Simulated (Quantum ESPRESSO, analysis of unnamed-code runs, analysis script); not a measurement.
**Al2O3 (R-3c):V_O, transition levels from a 80-atom cell (Quantum ESPRESSO)**

Aim: transition levels and formation energies of V_O in Al2O3 (R-3c), from a cell of 80 host atoms with 1 O taken out.

Calculated with Quantum ESPRESSO 7.5; Quantum ESPRESSO plane-wave DFT, PBEsol, GBRV 1.5 PBEsol potentials.

## 1. The starting structure

The cell holds 79 atoms: 32 Al and 47 O. Its edges and angles: a = 10.292 Å, b = 10.292 Å, c = 10.292 Å, α = 55.4°, β = 55.4°, γ = 55.4°. It derives from Al2O3 (space group R-3c). Nearest the centre at fractional (0.625, 0.278, 0.472): Al2 at 1.86 Å, Al41 at 1.86 Å, Al52 at 1.98 Å, Al53 at 1.98 Å, O79 at 2.53 Å, O16 at 2.53 Å, O57 at 2.63 Å, O18 at 2.63 Å.

Structure file:

```xyz
79
Lattice="4.7800 2.7597 8.6863 -4.7800 2.7597 8.6863 0.0000 -5.5194 8.6863" Properties=species:S:1:pos:R:3 pbc="T T T"
Al    0.0000    0.0000    8.4418
Al    0.0000    0.0000   11.1023
Al    0.0000    0.0000    1.9271
Al    0.0000    0.0000    4.5876
O     0.9281   -1.3799    5.4289
O     1.6590    0.1138    7.6005
O    -1.6590   -0.1138    5.4289
O     0.7310    1.4937    5.4289
O    -0.7310   -1.4937    7.6005
O    -0.9281    1.3799    7.6005
Al    0.0000   -2.7597   12.7850
Al    0.0000   -2.7597   15.4455
Al    0.0000   -2.7597    6.2703
Al    0.0000   -2.7597    8.9307
O     0.9281   -4.1396    9.7721
O     1.6590   -2.6459   11.9436
O    -1.6590   -2.8735    9.7721
O     0.7310   -1.2661    9.7721
O    -0.7310   -4.2534   11.9436
O    -0.9281   -1.3799   11.9436
Al   -2.3900    1.3799   12.7850
Al   -2.3900    1.3799   15.4455
Al   -2.3900    1.3799    6.2703
Al   -2.3900    1.3799    8.9307
O    -1.4619    0.0000    9.7721
O    -0.7310    1.4937   11.9436
O    -4.0490    1.2661    9.7721
O    -1.6590    2.8735    9.7721
O    -3.1210   -0.1138   11.9436
O    -3.3181    2.7597   11.9436
Al   -2.3900   -1.3799   17.1281
Al   -2.3900   -1.3799   19.7886
Al   -2.3900   -1.3799   10.6134
Al   -2.3900   -1.3799   13.2739
O    -1.4619   -2.7597   14.1152
O    -0.7310   -1.2661   16.2868
O    -4.0490   -1.4937   14.1152
O    -1.6590    0.1138   14.1152
O    -3.1210   -2.8735   16.2868
O    -3.3181    0.0000   16.2868
Al    2.3900    1.3799   12.7850
Al    2.3900    1.3799   15.4455
Al    2.3900    1.3799    6.2703
Al    2.3900    1.3799    8.9307
O     3.3181    0.0000    9.7721
O     4.0490    1.4937   11.9436
O     0.7310    1.2661    9.7721
O     3.1210    2.8735    9.7721
O     1.4619    2.7597   11.9436
Al    2.3900   -1.3799   17.1281
Al    2.3900   -1.3799   19.7886
Al    2.3900   -1.3799   10.6134
Al    2.3900   -1.3799   13.2739
O     3.3181   -2.7597   14.1152
O     4.0490   -1.2661   16.2868
O     0.7310   -1.4937   14.1152
O     3.1210    0.1138   14.1152
O     1.6590   -2.8735   16.2868
O     1.4619    0.0000   16.2868
Al    0.0000    2.7597   17.1281
Al    0.0000    2.7597   19.7886
Al    0.0000    2.7597   10.6134
Al    0.0000    2.7597   13.2739
O     0.9281    1.3799   14.1152
O     1.6590    2.8735   16.2868
O    -1.6590    2.6459   14.1152
O     0.7310    4.2534   14.1152
O    -0.7310    1.2661   16.2868
O    -0.9281    4.1396   16.2868
Al    0.0000    0.0000   21.4713
Al    0.0000    0.0000   24.1317
Al    0.0000    0.0000   14.9565
Al    0.0000    0.0000   17.6170
O     0.9281   -1.3799   18.4584
O     1.6590    0.1138   20.6299
O    -1.6590   -0.1138   18.4584
O     0.7310    1.4937   18.4584
O    -0.7310   -1.4937   20.6299
O    -0.9281    1.3799   20.6299
```

Screening for the image-charge correction: ε∞ = (3.30, 3.30, 3.26) along x, y and z, ε0 = (9.71, 9.71, 11.85) along x, y and z, from a response run on this crystal (DFPT, PBEsol, ph.x of Quantum ESPRESSO) at that run's own cell.

The cell's shortest repeat is 9.6 Å.

## 2. Quantum ESPRESSO: the charge states

Each charge needs its own total energy at its own relaxed structure. These runs start from structures relaxed at a lower cutoff in the same cell. A uniform background keeps charged cells neutral.

Method: Quantum ESPRESSO plane-wave DFT, PBEsol, GBRV 1.5 PBEsol potentials. One state in full; the table below says how the others differ.

pw.in reads:

```
&CONTROL
  calculation = 'relax'
  prefix = 'pwscf'
  outdir = './tmp'
  pseudo_dir = './pseudo'
  tprnfor = .true.
  disk_io = 'low'
  nstep = 70
  forc_conv_thr = 0.00097
  etot_conv_thr = 0.0001
/
&SYSTEM
  ibrav = 0
  nat = 79
  ntyp = 2
  ecutwfc = 40
  ecutrho = 324
  nbnd = 192
  occupations = 'fixed'
  tot_charge = 2
  nosym = .true.
/
&ELECTRONS
  conv_thr = 8d-08
  electron_maxstep = 100
  mixing_beta = 0.5
/
&IONS
  ion_dynamics = 'bfgs'
/
ATOMIC_SPECIES
Al    26.9815 al_pbesol_v1.uspp.F.UPF
O     15.9990 o_pbesol_v1.2.uspp.F.UPF
CELL_PARAMETERS angstrom
   4.7799813494    2.7597235716    8.6862846280
  -4.7799813494    2.7597235716    8.6862846280
   0.0000000000   -5.5194471434    8.6862846280
ATOMIC_POSITIONS crystal
Al     0.3217824467    0.3212948717    0.3210611798
Al     0.3961030196    0.4465857193    0.4181173536
[... 13 atom lines left out ...]
O      0.4792131192    0.1298311893    0.7644130483
[... 1 atom line left out ...]
O      0.3797599772    0.2254391921    0.5264580040
[... 22 atom lines left out ...]
Al     0.8543914733    0.3315262825    0.3030938185
[... 3 atom lines left out ...]
O      0.7177328662    0.0369945075    0.3782101119
[... 1 atom line left out ...]
O      0.5276508473    0.3756331194    0.2287572124
[... 4 atom lines left out ...]
Al     0.5675127926    0.0554849375    0.5845762135
Al     0.6828859818    0.1650802223    0.6941782446
[... 2 atom lines left out ...]
O      0.5327505682    0.3714798036    0.7125517397
O      0.8706492287    0.2232522373    0.5241867646
[... 6 atom lines left out ...]
O      0.7229326405    0.5210256565    0.3739251932
[... 14 atom lines left out ...]
O      0.7712427347    0.9852687340    0.6198120850
K_POINTS crystal
1
0.25 0.25 0.25 1.0
```

pp_potential.in reads:

```
&INPUTPP
  prefix = 'pwscf'
  outdir = './tmp'
  filplot = 'potential.dat'
  plot_num = 11
/
&PLOT
  nfile = 1
  filepp(1) = 'potential.dat'
  iflag = 3
  output_format = 6
  fileout = 'potential.cube'
/
```

Command:

```
> OMP_NUM_THREADS=1 mpirun -n 4 pw.x -in pw.in > pw.out
> OMP_NUM_THREADS=1 mpirun -n 4 pp.x -in pp_potential.in > pp_potential.out
```

Output:

```text
[shortened: banners, details of potentials and solvers, and blank lines are left out]
     one sub-group per band group will be used
     scalapack distributed-memory algorithm (size of sub-group:  2*  2 procs)
     bravais-lattice index     =            0
     lattice parameter (alat)  =      19.4482  a.u.
     unit-cell volume          =    4639.5269 (a.u.)^3
     number of atoms/cell      =           79
     number of atomic types    =            2
     number of electrons       =       376.00
     number of Kohn-Sham states=          192
     kinetic-energy cutoff     =      40.0000  Ry
     charge density cutoff     =     324.0000  Ry
     scf convergence threshold =      8.0E-08
     mixing beta               =       0.5000
     number of iterations used =            8  plain     mixing
     energy convergence thresh.=      1.0E-04
     force convergence thresh. =      9.7E-04
     Exchange-correlation= SLA  PW   PSX  PSC
                           (   1   4  10   8   0   0   0)
     nstep                     =           70
     crystal axes: (cart. coord. in units of alat)
               a(1) = (   0.464457   0.268155   0.844022 )
               a(2) = (  -0.464457   0.268155   0.844022 )
               a(3) = (   0.000000  -0.536309   0.844022 )
     PseudoPot. # 1 for Al read from file:
     al_pbesol_v1.uspp.F.UPF
     Pseudo is Ultrasoft + core correction, Zval =  3.0
[...]
PseudoPot. # 2 for O  read from file:
     o_pbesol_v1.2.uspp.F.UPF
     Pseudo is Ultrasoft + core correction, Zval =  6.0
[...]
atomic species   valence    mass     pseudopotential
     Al                3.00    26.98150     Al( 1.00)
[...]
k = 0.0000 0.0000 0.2962 ( 19818 PWs)   bands (ev):
   -11.6733 -11.1715 -10.8173 -10.7452 -10.6674 -10.6467 -10.5974 -10.5853
[...]
highest occupied, lowest unoccupied level (ev):     7.3001   11.0064
!    total energy              =   -1740.18060522 Ry
     estimated scf accuracy    <          6.9E-09 Ry
[...]
convergence has been achieved in  10 iterations
     Forces acting on atoms (cartesian axes, Ry/au):
     atom    1 type  1   force =    -0.00008140    0.00003665    0.00001423
[...]
Total force =     0.009471     Total SCF correction =     0.000087
[...]
number of scf cycles    =   1
     number of bfgs steps    =   0
     energy             new  =   -1740.1806052208 Ry
     new trust radius        =       0.0022439526 bohr
[...]
ATOMIC_POSITIONS (crystal)
Al               0.3217794012        0.3213008381        0.3210591260
[...]
Self-consistent Calculation
[...]
k = 0.0000 0.0000 0.2962 ( 19818 PWs)   bands (ev):
   -11.6723 -11.1705 -10.8158 -10.7435 -10.6658 -10.6451 -10.5956 -10.5840
[...]
highest occupied, lowest unoccupied level (ev):     7.2991   11.0001
!    total energy              =   -1740.18072042 Ry
[...]
convergence has been achieved in   6 iterations
     Forces acting on atoms (cartesian axes, Ry/au):
     atom    1 type  1   force =     0.00008975    0.00002621    0.00003795
[...]
Total force =     0.002918     Total SCF correction =     0.000028
[...]
bfgs converged in   3 scf cycles and   2 bfgs steps
[...]
End of BFGS Geometry Optimization
     Final energy             =   -1740.1807204159 Ry
[...]
ATOMIC_POSITIONS (crystal)
Al               0.3217874803        0.3212967287        0.3210630635
[...]
JOB DONE.
```

Elapsed: 4.7 min, on 4 MPI ranks of Arm Neoverse N1, shared host; peak memory 2.4 GiB; 19 min of CPU time.

The runs, on 4 MPI ranks of Arm Neoverse N1, shared host:

```tsv
charge	moment held (μB)	k-points	occupations	outcome	force calls	largest force component (eV/Å)	time
+2	no spin	one point at (¼, ¼, ¼)	fixed	converged	3	0.017	4.7 min
0	no spin	one point at (¼, ¼, ¼)	fixed	converged	3	0.014	4.7 min
+1	1	one point at (¼, ¼, ¼)	fixed	converged	3	0.012	9.7 min
```

## 3. Corrections and levels

A charged cell interacts with its periodic copies and the background. The energy of a point charge, screened by the host's static dielectric constant, removes the leading part. The potential at far atoms (Gaussian weight of 0.7 Å), less the host's and less the model's, gives a shift, which enters times the charge.

The host is the defect-free supercell at the same k-points; band edges come from the unit cell, dense mesh. Chemical potentials: Al (fcc) and O (O2 molecule), in the same program.

Quantum ESPRESSO, by state, in eV:

```tsv
charge	moment (μB)	energy over the host, electrons at the valence top	point-charge term	shift at far sites	its spread	correction
+2	0	437.642	0.908	-0.204	0.084	0.501
0	0	443.273	0.000	-0.107	0.017	0.000
+1	1	440.440	0.227	-0.157	0.036	0.070
```

Potentials at atomic sites for charge +2, some of the atoms:

```tsv
atom	distance from the model charge, at the starting site (Å)	potential less the host's (eV)	point-charge model (eV)
Al2	2.148	-0.567	-0.407
O79	2.428	-0.102	-0.251
O47	2.672	-0.161	-0.215
O46	2.876	-0.129	-0.101
Al63	3.585	-0.040	0.036
O7	3.906	-0.570	0.073
Al32	4.205	-0.120	0.110
Al13	4.343	-0.001	0.109
O8	4.522	-0.124	0.124
O27	4.605	0.002	0.146
O19	4.759	0.025	0.114
O17	4.834	-0.041	0.139
O69	5.062	-0.038	0.151
O68	5.133	-0.010	0.117
Al24	5.297	-0.035	0.182
O75	5.406	-0.171	0.151
```

Levels between the charges obtained, the lowest state of each, in eV from the valence top:

```tsv
level	corrected	uncorrected
(+2/+1)	2.368	2.798
(+1/0)	2.763	2.833
```

Limit set by the element alone; other compounds of these elements are not counted. Chemical potentials from the elements' reference states: Al 0.00 eV, O -5.17 eV. Formation energy by charge state (Al-rich; gap 5.99 eV):

```tsv
charge	at valence top (eV)	at conduction bottom (eV)	correction included (eV)
+2	-3.48	8.50	0.50
+1	-1.11	4.88	0.07
0	1.66	1.66	0.00
```

(Fermi level (eV), lowest formation energy (eV)): (0.00, -3.48), (0.54, -2.39), (1.09, -1.30), (1.63, -0.21), (2.18, 0.88), (2.72, 1.61), (3.27, 1.66), (3.81, 1.66), (4.36, 1.66), (4.90, 1.66), (5.44, 1.66), (5.99, 1.66)

Limit set by the element alone; other compounds of these elements are not counted. Chemical potentials from the elements' reference states: O 0.00 eV, Al -7.75 eV. Formation energies (O-rich), with the Fermi level at the valence top and at the conduction bottom (gap 5.99 eV):

```tsv
charge	at valence top (eV)	at conduction bottom (eV)	correction included (eV)
+2	1.69	13.67	0.50
+1	4.06	10.05	0.07
0	6.82	6.82	0.00
```

(Fermi level (eV), lowest formation energy (eV)): (0.00, 1.69), (0.54, 2.78), (1.09, 3.87), (1.63, 4.96), (2.18, 6.04), (2.72, 6.78), (3.27, 6.82), (3.81, 6.82), (4.36, 6.82), (4.90, 6.82), (5.44, 6.82), (5.99, 6.82)

## 4. Summary of results

```yaml
gap_of_the_host: 5.99 eV
level_plus_2_plus_1: 2.37 eV above the valence top
level_plus_1_over_0: 2.76 eV above the valence top
formation_energy_at_charge_plus_2_fermi_level_at_the_valence_top_the_exchanged_atoms_from_their_elements: 1.69 eV
formation_energy_at_charge_plus_1_fermi_level_at_the_valence_top_the_exchanged_atoms_from_their_elements: 4.06 eV
formation_energy_at_charge_0_fermi_level_at_the_valence_top_the_exchanged_atoms_from_their_elements: 6.82 eV
```

What this shows: With Quantum ESPRESSO, V_O has (+2/+1) at 2.37 and (+1/0) at 2.76 eV above the valence top, in a gap of 5.99 eV (charges 0 to +2 were run). The largest correction, 0.501 eV at charge +2, is 0.908 eV from the point charge and -0.408 eV from the shift. The potential shift scatters over the far sites; times the charge that is up to 0.17 eV, a measure of how far the corrections hold. Under Al-rich conditions the lowest formation energy of the charges run is negative for Fermi levels from 0.00 to 1.74 eV. The elemental reference is the O2 molecule, taken at 0 K, with no correction of the binding and no zero-point energy. Limits: one k-point off the zone centre stands for the whole zone; PBEsol makes the gap too small and tends to spread out bound carriers.

[Logs are printed without paths, hosts, clocks, repeated set-up lines and the standing remarks that a program may print on its own settings, such as how far it seeks lower states.]

[Hosts, paths, dates, database ids (printed as entryN), source tags and the programs' standing remarks are cut or masked in the printed files.]

[Where a table of states has a column of steps, it counts the stored structures, which are thinned; the runs took as many ionic steps or more.]

[For some hosts the program warned that the k-mesh of the response run may be too coarse for force constants and the static dielectric constant; such warnings are not shown here.]
